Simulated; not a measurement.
# Preparing SiO2 (P3_121) as a host crystal

Aim: the runs on the perfect crystal SiO2 (P3_121) that a defect calculation needs first.

Program: an electronic-structure code. Level of theory: plane-wave PAW DFT, r2SCAN; single point of the host's primitive cell on a dense mesh; PAW set soft_1, in the first sound run; inputs show where later runs differ. Results are calculated unless marked as measured.

### 1. Set-up

It takes space group P3_121 (No. 152, trigonal). The conventional cell has a = 4.995 Å, b = 4.995 Å, c = 5.498 Å, α = 90.00°, β = 90.00°, γ = 120.00°. Nearest to Si lie 4 O at 1.64 Å. Nearest to O lie 2 Si at 1.64 Å. Farther neighbours and most contacts between anions are not listed.

### 2. Primitive cell on a dense mesh

A dense mesh gives the host's converged energy, against which the supercell's sampling is tested.

Input file dense/input.yaml:

```yaml
crystal:
  lattice:
    - [4.9949185982, 0.0, 0.0]
    - [-2.4974592991, 4.3257263958, 0.0]
    - [0.0, 0.0, 5.4977827844]
  atoms:
    - { symbol: Si, position: [0.5310287163, 0.5310287163, 0.0] }
    - { symbol: Si, position: [0.0, 0.4689712837, 0.6666666667] }
    - { symbol: Si, position: [0.4689712837, 0.0, 0.3333333333] }
    - { symbol: O, position: [0.2690380509, 0.413212997, 0.7845842363] }
    - { symbol: O, position: [0.586787003, 0.8558250538, 0.1179175696] }
    - { symbol: O, position: [0.1441749462, 0.7309619491, 0.4512509029] }
    - { symbol: O, position: [0.413212997, 0.2690380509, 0.2154157637] }
    - { symbol: O, position: [0.7309619491, 0.1441749462, 0.5487490971] }
    - { symbol: O, position: [0.8558250538, 0.586787003, 0.8820824304] }
basis:
  ecutwfc: 500
  xc_grid: 2
hamiltonian:
  xc: r2scan
  pseudopotentials: { kind: paw, paw: { folder: soft_1 } }
kpoints:
  mp_grid: { grid: [7, 7, 5] }
scf:
  occupations: { method: fermi_dirac, width: 0.01 }
  max_iter: 80
```

Command:

```
$ dft run input.yaml --threads 4 --pin off --max-ram 7536MiB --backend cpu --events-out ev --progress --plain --runs-dir out
```

Numbers of over 12 decimals in the logs are rounded to 6 here.

Log:

```text
Engine: dft, aarch64-unknown-linux-gnu
Pseudopotentials: kind: paw
Pseudopotential: Si, paw, valence charge 4, recommended cutoff 500 eV (meta_gga), soft_1/Si.paw
Pseudopotential: O, paw, valence charge 6, recommended cutoff 500 eV (meta_gga), soft_1/O.paw
Functional definition: r2SCAN
  parameter k0 = 0.174
  parameter k1 = 0.065
  parameter a1 = 4.9479
  exchange = r2scan_x(k0 = k0, k1 = k1, a1 = a1)
  correlation = r2scan_c
Crystal: 9 atoms, lattice volume = 118.789 Å³
Basis set: ecut = 500 eV, 3015 PW (Γ), exchange–correlation on 80×80×90 points (8 copies of the dense FFT grid, shifted against one another)
Bands: 33, of which v1, the nominal top of the filled ones, is band 24 counted from 1 (23 counted from 0)
Symmetry: 6 space group operations
Space group: P3121 (ITA 152), of the structure as read, at distance tolerance 4.9e-5 Å
k-points: 32 of 245 (time reversal used)
Non-local potential: Si, projectors of the file, l = 0: 2, l = 1: 2, l = 2: 1
Non-local potential: O, projectors of the file, l = 0: 2, l = 1: 2, l = 2: 1
PAW form: soft (Blöchl's): semilocal exchange-correlation on the pseudo side does not see the compensation charge
PAW frozen core: Si, regenerated for the run's functional (the file was generated under x = pbe(κ = 0.804, μ = 0.219515), c = pbe(β = 0.066725))
PAW frozen core: O, regenerated for the run's functional (the file was generated under x = pbe(κ = 0.804, μ = 0.219515), c = pbe(β = 0.066725))
PAW one-centre angular grid: Si, 302 points (default); XC on 160 Gauss nodes
PAW one-centre angular grid: O, 302 points (default); XC on 160 Gauss nodes
Initial density: superposition of atomic densities (chi_scale 0.1, normalization cell, long waves kept (reshape's long-wave potential 0.01 eV rms))
Initial wavefunctions: pseudopotential atomic-orbital guess
Functional: x = r2scan, c = r2scan; τ floored in thin density (d = 2e-4 eV/Å³)
SCF iter   1: F=—  HF=-5343.523241 eV  |F-HF|=—  |Δ(HF+E_count)|=         —  Δρ=1.24e-1  dr2=1.69e1  dr2_τ=1.89e0  ethr=3.10e-3  ⟨swp⟩=7.1  Hψ=5547  notcnv=0
preconditioner: auto → Resta (q_TF=auto, 2.346 Å⁻¹)  ε∞=2.6  [insulator: Δε(μ)=7.390 eV  Ē_g=18.748 eV  σ=0.010 eV  W_gap=1.00  n_scr=22 (ndim 8)  ℏωp=23.6 eV  f_vac=0.009  D(μ)=0.00/eV (n_scr^D=0)  ε∞_Penn≈2.6]
SCF iter   2: F=—  HF=-5339.701231 eV  |F-HF|=—  |Δ(HF+E_count)|=    3.82e0  Δρ=4.31e-2  dr2=1.00e0  dr2_τ=3.63e-1  ethr=3.10e-3  ⟨swp⟩=3.7  Hψ=2643  notcnv=0  defer=75
SCF iter   3: F=—  HF=-5340.091369 eV  |F-HF|=—  |Δ(HF+E_count)|=   3.90e-1  Δρ=2.14e-2  dr2=2.93e-1  dr2_τ=2.14e-2  ethr=2.08e-3  ⟨swp⟩=2.8  Hψ=1255  notcnv=0  defer=43
automatic band count: iteration 3 solves 32 bands in place of 33: the levels show a gap, and the empty bands left out lie too high to hold charge; the band table lists the bands solved (type scf.n_extra_bands for more)
SCF iter   4: F=—  HF=-5340.160643 eV  |F-HF|=—  |Δ(HF+E_count)|=   6.93e-2  Δρ=1.57e-3  dr2=1.72e-3  dr2_τ=2.37e-4  ethr=6.11e-4  ⟨swp⟩=4.0  Hψ=2136  notcnv=0  defer=43
SCF iter   5: F=—  HF=-5340.162132 eV  |F-HF|=—  |Δ(HF+E_count)|=   1.49e-3  Δρ=2.27e-4  dr2=7.25e-5  dr2_τ=9.23e-6  ethr=3.58e-6  ⟨swp⟩=3.0  Hψ=1920  notcnv=0  defer=43
SCF iter   6: F=—  HF=-5340.162271 eV  |F-HF|=—  |Δ(HF+E_count)|=   1.38e-4  Δρ=6.83e-5  dr2=4.81e-6  dr2_τ=4.80e-7  ethr=1.51e-7  ⟨swp⟩=2.3  Hψ=1767  notcnv=0  defer=43
SCF iter   7: F=-5340.162273 eV  HF=-5340.162273 eV  |F-HF|=5.58e-8  |Δ(HF+E_count)|=   2.67e-6  Δρ=7.67e-6  dr2=8.02e-8  dr2_τ=6.32e-9  ethr=2.47e-10  ⟨swp⟩=2.4  Hψ=3432  notcnv=0
SCF 1 converged in 7 iterations: F = -5340.162273 eV  dr2 = 8.02e-8
  greatest PAW one-centre occupation: 0.866 electrons in one spin orbital (limit 2), on the O atom at site 8 (counted from 0), in its partial waves of l = 0
SCF converged after 7 iterations
Free energy (F): -5340.162273 eV
Harris-Foulkes:  -5340.162273 eV  (|F-HF|=5.58e-8)
Internal energy: -5340.162273 eV  (E = F + TS)
E sigma→0 (E₀):  -5340.162273 eV
Fermi energy:    4.765384 eV
--- Per-component energies (eV) ---
  E_band       = -256.932677
  E_kinetic    = 1166.707601
  E_local      = -2966.711314  (includes V_loc(G=0)·N_el)
  E_nonlocal   = 371.049494
  E_hartree    = 1089.917220
  E_xc         = -587.759266
  E_vxc        = -774.844452  (∫ρ·V_xc dr)
  E_paw        = -2548.851125  (= ΣΔE_a)
  E_vpaw       = -281.687284  (= ΣTr[D̂ρ^β])
  E_aug_tail   = 0.001712  (compensation charges beyond the density's cutoff)
  E_vtau       = 48.725446  (kinetic-family band-sum trace: ∫τ·v_τ [+ j·A + Jᵃ·Aᵃ] dr)
  E_ewald      = -1864.095649
  E_core_change = -0.420946  (= ΣΔE_core)
  E_smearing   = -0.000000  (= −TS)
  E_closure    = 0.000000  (closes the sum)
  Σ components = -5340.162273   (vs F -5340.162273, Δ=0.00e0)
```

Wall time 4.8 s (4 threads of Arm Neoverse V1, shared host); peak memory 0.47 GiB.

### 3. Self-consistent run

This step: plane-wave PAW DFT, r2SCAN; single point of the defect-free supercell, a test of its k-points; PAW set soft_1.

System of this step: SiO2 (P3_121). The cell holds 72 atoms: 24 Si and 48 O. Cell: a = 9.990 Å, b = 9.990 Å, c = 10.996 Å, α = 90.0°, β = 90.0°, γ = 120.0°.

Input file pristine.sampling/input.yaml:

```yaml
crystal:
  lattice:
    - [9.9898371963, 0.0, 0.0]
    - [-4.9949185982, 8.6514527917, 0.0]
    - [0.0, 0.0, 10.9955655688]
  atoms:
    - { symbol: Si, position: [0.2655143582, 0.2655143582, 0.0] }
    - { symbol: Si, position: [0.0, 0.2344856418, 0.3333333334] }
    - { symbol: Si, position: [0.2344856418, 0.0, 0.1666666666] }
    - { symbol: O, position: [0.1345190254, 0.2066064985, 0.3922921182] }
    - { symbol: O, position: [0.2933935015, 0.4279125269, 0.0589587848] }
    - { symbol: O, position: [0.0720874731, 0.3654809746, 0.2256254514] }
    - { symbol: O, position: [0.2066064985, 0.1345190254, 0.1077078818] }
    - { symbol: O, position: [0.3654809746, 0.0720874731, 0.2743745486] }
    - { symbol: O, position: [0.4279125269, 0.2933935015, 0.4410412152] }
    - { symbol: Si, position: [0.2655143582, 0.2655143582, 0.5] }
    - { symbol: Si, position: [0.0, 0.2344856418, 0.8333333333] }
    - { symbol: Si, position: [0.2344856418, 0.0, 0.6666666666] }
    - { symbol: O, position: [0.1345190254, 0.2066064985, 0.8922921182] }
    - { symbol: O, position: [0.2933935015, 0.4279125269, 0.5589587848] }
    - { symbol: O, position: [0.0720874731, 0.3654809746, 0.7256254514] }
    - { symbol: O, position: [0.2066064985, 0.1345190254, 0.6077078818] }
    - { symbol: O, position: [0.3654809746, 0.0720874731, 0.7743745486] }
    - { symbol: O, position: [0.4279125269, 0.2933935015, 0.9410412152] }
    - { symbol: Si, position: [0.2655143582, 0.7655143582, 0.0] }
    - { symbol: Si, position: [0.0, 0.7344856418, 0.3333333334] }
    - { symbol: Si, position: [0.2344856418, 0.5, 0.1666666666] }
    - { symbol: O, position: [0.1345190254, 0.7066064985, 0.3922921182] }
    - { symbol: O, position: [0.2933935015, 0.9279125269, 0.0589587848] }
    - { symbol: O, position: [0.0720874731, 0.8654809746, 0.2256254514] }
    - { symbol: O, position: [0.2066064985, 0.6345190254, 0.1077078818] }
    - { symbol: O, position: [0.3654809746, 0.5720874731, 0.2743745486] }
    - { symbol: O, position: [0.4279125269, 0.7933935015, 0.4410412152] }
    - { symbol: Si, position: [0.2655143582, 0.7655143582, 0.5] }
    - { symbol: Si, position: [0.0, 0.7344856418, 0.8333333333] }
    - { symbol: Si, position: [0.2344856418, 0.5, 0.6666666666] }
    - { symbol: O, position: [0.1345190254, 0.7066064985, 0.8922921182] }
    - { symbol: O, position: [0.2933935015, 0.9279125269, 0.5589587848] }
    - { symbol: O, position: [0.0720874731, 0.8654809746, 0.7256254514] }
    - { symbol: O, position: [0.2066064985, 0.6345190254, 0.6077078818] }
    - { symbol: O, position: [0.3654809746, 0.5720874731, 0.7743745486] }
    - { symbol: O, position: [0.4279125269, 0.7933935015, 0.9410412152] }
    - { symbol: Si, position: [0.7655143582, 0.2655143582, 0.0] }
    - { symbol: Si, position: [0.5, 0.2344856418, 0.3333333334] }
    - { symbol: Si, position: [0.7344856418, 0.0, 0.1666666666] }
    - { symbol: O, position: [0.6345190254, 0.2066064985, 0.3922921182] }
    - { symbol: O, position: [0.7933935015, 0.4279125269, 0.0589587848] }
    - { symbol: O, position: [0.5720874731, 0.3654809746, 0.2256254514] }
    - { symbol: O, position: [0.7066064985, 0.1345190254, 0.1077078818] }
    - { symbol: O, position: [0.8654809746, 0.0720874731, 0.2743745486] }
    - { symbol: O, position: [0.9279125269, 0.2933935015, 0.4410412152] }
    - { symbol: Si, position: [0.7655143582, 0.2655143582, 0.5] }
    - { symbol: Si, position: [0.5, 0.2344856418, 0.8333333333] }
    - { symbol: Si, position: [0.7344856418, 0.0, 0.6666666666] }
    - { symbol: O, position: [0.6345190254, 0.2066064985, 0.8922921182] }
    - { symbol: O, position: [0.7933935015, 0.4279125269, 0.5589587848] }
    - { symbol: O, position: [0.5720874731, 0.3654809746, 0.7256254514] }
    - { symbol: O, position: [0.7066064985, 0.1345190254, 0.6077078818] }
    - { symbol: O, position: [0.8654809746, 0.0720874731, 0.7743745486] }
    - { symbol: O, position: [0.9279125269, 0.2933935015, 0.9410412152] }
    - { symbol: Si, position: [0.7655143582, 0.7655143582, 0.0] }
    - { symbol: Si, position: [0.5, 0.7344856418, 0.3333333334] }
    - { symbol: Si, position: [0.7344856418, 0.5, 0.1666666666] }
    - { symbol: O, position: [0.6345190254, 0.7066064985, 0.3922921182] }
    - { symbol: O, position: [0.7933935015, 0.9279125269, 0.0589587848] }
    - { symbol: O, position: [0.5720874731, 0.8654809746, 0.2256254514] }
    - { symbol: O, position: [0.7066064985, 0.6345190254, 0.1077078818] }
    - { symbol: O, position: [0.8654809746, 0.5720874731, 0.2743745486] }
    - { symbol: O, position: [0.9279125269, 0.7933935015, 0.4410412152] }
    - { symbol: Si, position: [0.7655143582, 0.7655143582, 0.5] }
    - { symbol: Si, position: [0.5, 0.7344856418, 0.8333333333] }
    - { symbol: Si, position: [0.7344856418, 0.5, 0.6666666666] }
    - { symbol: O, position: [0.6345190254, 0.7066064985, 0.8922921182] }
    - { symbol: O, position: [0.7933935015, 0.9279125269, 0.5589587848] }
    - { symbol: O, position: [0.5720874731, 0.8654809746, 0.7256254514] }
    - { symbol: O, position: [0.7066064985, 0.6345190254, 0.6077078818] }
    - { symbol: O, position: [0.8654809746, 0.5720874731, 0.7743745486] }
    - { symbol: O, position: [0.9279125269, 0.7933935015, 0.9410412152] }
basis:
  ecutwfc: 500
  xc_grid: 2
hamiltonian:
  xc: r2scan
  pseudopotentials: { kind: paw, paw: { folder: soft_1 } }
kpoints:
  mp_grid: { grid: [1, 1, 1], shift: [0.25, 0.25, 0.25] }
scf:
  occupations: { method: fermi_dirac, width: 0.01 }
  max_iter: 80
```

Log:

```text
[...]
Crystal: 72 atoms, lattice volume = 950.309 Å³
Basis set: ecut = 500 eV, 24077 PW (Γ), exchange–correlation on 150×150×162 points (8 copies of the dense FFT grid, shifted against one another)
Bands: 264, of which v1, the nominal top of the filled ones, is band 192 counted from 1 (191 counted from 0)
Symmetry: 8 space group operations
k-points: 1
[...]
SCF iter   1: F=—  HF=-42748.193805 eV  |F-HF|=—  |Δ(HF+E_count)|=         —  Δρ=1.24e-1  dr2=1.35e2  dr2_τ=1.51e1  ethr=3.10e-3  ⟨swp⟩=6.0  Hψ=1174  notcnv=0  defer=35
[...]
SCF iter   9: F=-42721.312104 eV  HF=-42721.312104 eV  |F-HF|=8.11e-9  |Δ(HF+E_count)|=   2.56e-7  Δρ=2.85e-6  dr2=5.82e-8  dr2_τ=2.68e-9  ethr=2.47e-10  ⟨swp⟩=3.0  Hψ=562  notcnv=0
SCF 1 converged in 9 iterations: F = -42721.312104 eV  dr2 = 5.82e-8
[...]
SCF converged after 9 iterations
Free energy (F): -42721.312104 eV
[...]
Internal energy: -42721.312104 eV  (E = F + TS)
E sigma→0 (E₀):  -42721.312104 eV
Fermi energy:    5.145166 eV
[...]
```

Run time: 17 s. Hardware: 4 threads; peak memory 2 GiB; 65 s of CPU time.

This step gave:

```yaml
energy_over_dense_mesh: -1.93e-4 eV/atom
```

(Part 1 of 3 ends here.)

[Logs are printed without paths, hosts, clocks, repeated set-up lines and the standing remarks that a program may print on its own settings, such as how far it seeks lower states.]

[Hosts, paths, dates, database ids (printed as entryN), source tags and the programs' standing remarks are cut or masked in the printed files.]

[Runs of the host that timed out are not shown.]

[For some hosts the program warned that the k-mesh of the response run may be too coarse for force constants and the static dielectric constant; such warnings are not always shown.]
